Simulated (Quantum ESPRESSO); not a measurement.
Computed results, one entry a study.

```
! title: BP (F-43m): from the cell to the phonon bands
! method: DFT PBE, scalar-relativistic, plane waves, PseudoDojo norm-conserving pseudopotentials
! program: Quantum ESPRESSO 7.5
! settings of one run: cutoff 84 Ry, 12×12×12 k-mesh, fixed occupations, response threshold 1.00e-18, field response on, 4×4×4 q-mesh
! notes: These are harmonic frequencies at zero temperature: anharmonic shifts and linewidths and thermal expansion are left out.
! space group after relaxation: F-43m
! volume per atom: 11.8 Å³
! gap on the k-mesh: 1.26 eV
! highest optical zone-centre mode (no LO-TO term): 800.0 cm⁻¹
! highest mode moved by the LO-TO term: 804.4 cm⁻¹
! mean high-frequency dielectric constant: 9.14
! largest Born charge in size (third of the trace): 0.502 e
! mean static dielectric constant: 9.25
! q mesh: 4×4×4
! lowest mode on the q mesh (acoustic ones at the zone centre apart): 178.3 cm⁻¹
! zero-point energy per atom: 100.0 meV
! heat capacity at 300 K: 14.8 J/(mol atoms K)
! vibrational entropy at 300 K: 10.1 J/(mol atoms K)
! imaginary modes on the q mesh: none
CELL_PARAMETERS angstrom
-2.27364 0.00000 2.27364
0.00000 2.27364 2.27364
-2.27364 2.27364 0.00000
ATOMIC_POSITIONS crystal
B 0.00000 0.00000 0.00000
P 0.25000 0.25000 0.25000
```

Wall times in the study that this comes from, which may hold more runs than are used here (PBE, BP, 2 atoms), on shared hosts:

| program | run | k-mesh | cutoff | q-mesh | hardware | runs | wall time |
| --- | --- | --- | --- | --- | --- | --- | --- |
| Quantum ESPRESSO's pw.x | SCF | 6×6×6 | 84 Ry | – | 4 MPI ranks of AMD EPYC 9R14 (Zen 4) | 1 | 2 s |
| Quantum ESPRESSO's pw.x | cell relaxation | 10×10×10 | 101 Ry | – | 4 MPI ranks of AMD EPYC 9R14 (Zen 4) | 1 | 11 s |
| Quantum ESPRESSO's pw.x | SCF | 12×12×12 | 84 Ry | – | 4 MPI ranks of AMD EPYC 9R14 (Zen 4) | 4 | 4 to 9.6 s each |
| Quantum ESPRESSO's ph.x | phonons by linear response | 12×12×12 | 84 Ry | 4×4×4 | 4 MPI ranks of AMD EPYC 9R14 (Zen 4) | 1 | 21 min |
| Quantum ESPRESSO's q2r.x | real-space force constants | 12×12×12 | 84 Ry | 4×4×4 | 1 thread of AMD EPYC 9R14 (Zen 4) | 1 | 0.71 s |
| Quantum ESPRESSO's matdyn.x | phonon dispersion | 12×12×12 | 84 Ry | 4×4×4 | 1 thread of AMD EPYC 9R14 (Zen 4) | 3 | 0.63 to 0.65 s each |
| Quantum ESPRESSO's matdyn.x | phonon density of states | 12×12×12 | 84 Ry | 4×4×4 | 1 thread of AMD EPYC 9R14 (Zen 4) | 1 | 9 s |
| Quantum ESPRESSO's dynmat.x | zone-centre modes, IR and Raman | 12×12×12 | 84 Ry | – | 1 thread of AMD EPYC 9R14 (Zen 4) | 4 | 0.63 to 0.66 s each |
| Quantum ESPRESSO's ph.x | phonons by linear response | 12×12×12 | 84 Ry | – | 4 MPI ranks of AMD EPYC 9R14 (Zen 4) | 2 | 32 to 34 s each |

Each time is that of one step. Some steps read the files of earlier runs, which need not all be listed here.

[Host names and launcher messages were left out of these logs when they were recorded.]

[Logs are printed without paths, hosts, clocks, repeated set-up lines and the standing remarks that a program may print on its own settings, such as how far it seeks lower states.]

[Hosts, paths, dates, database ids (printed as entryN), source tags and the programs' standing remarks are cut or masked in the printed files.]
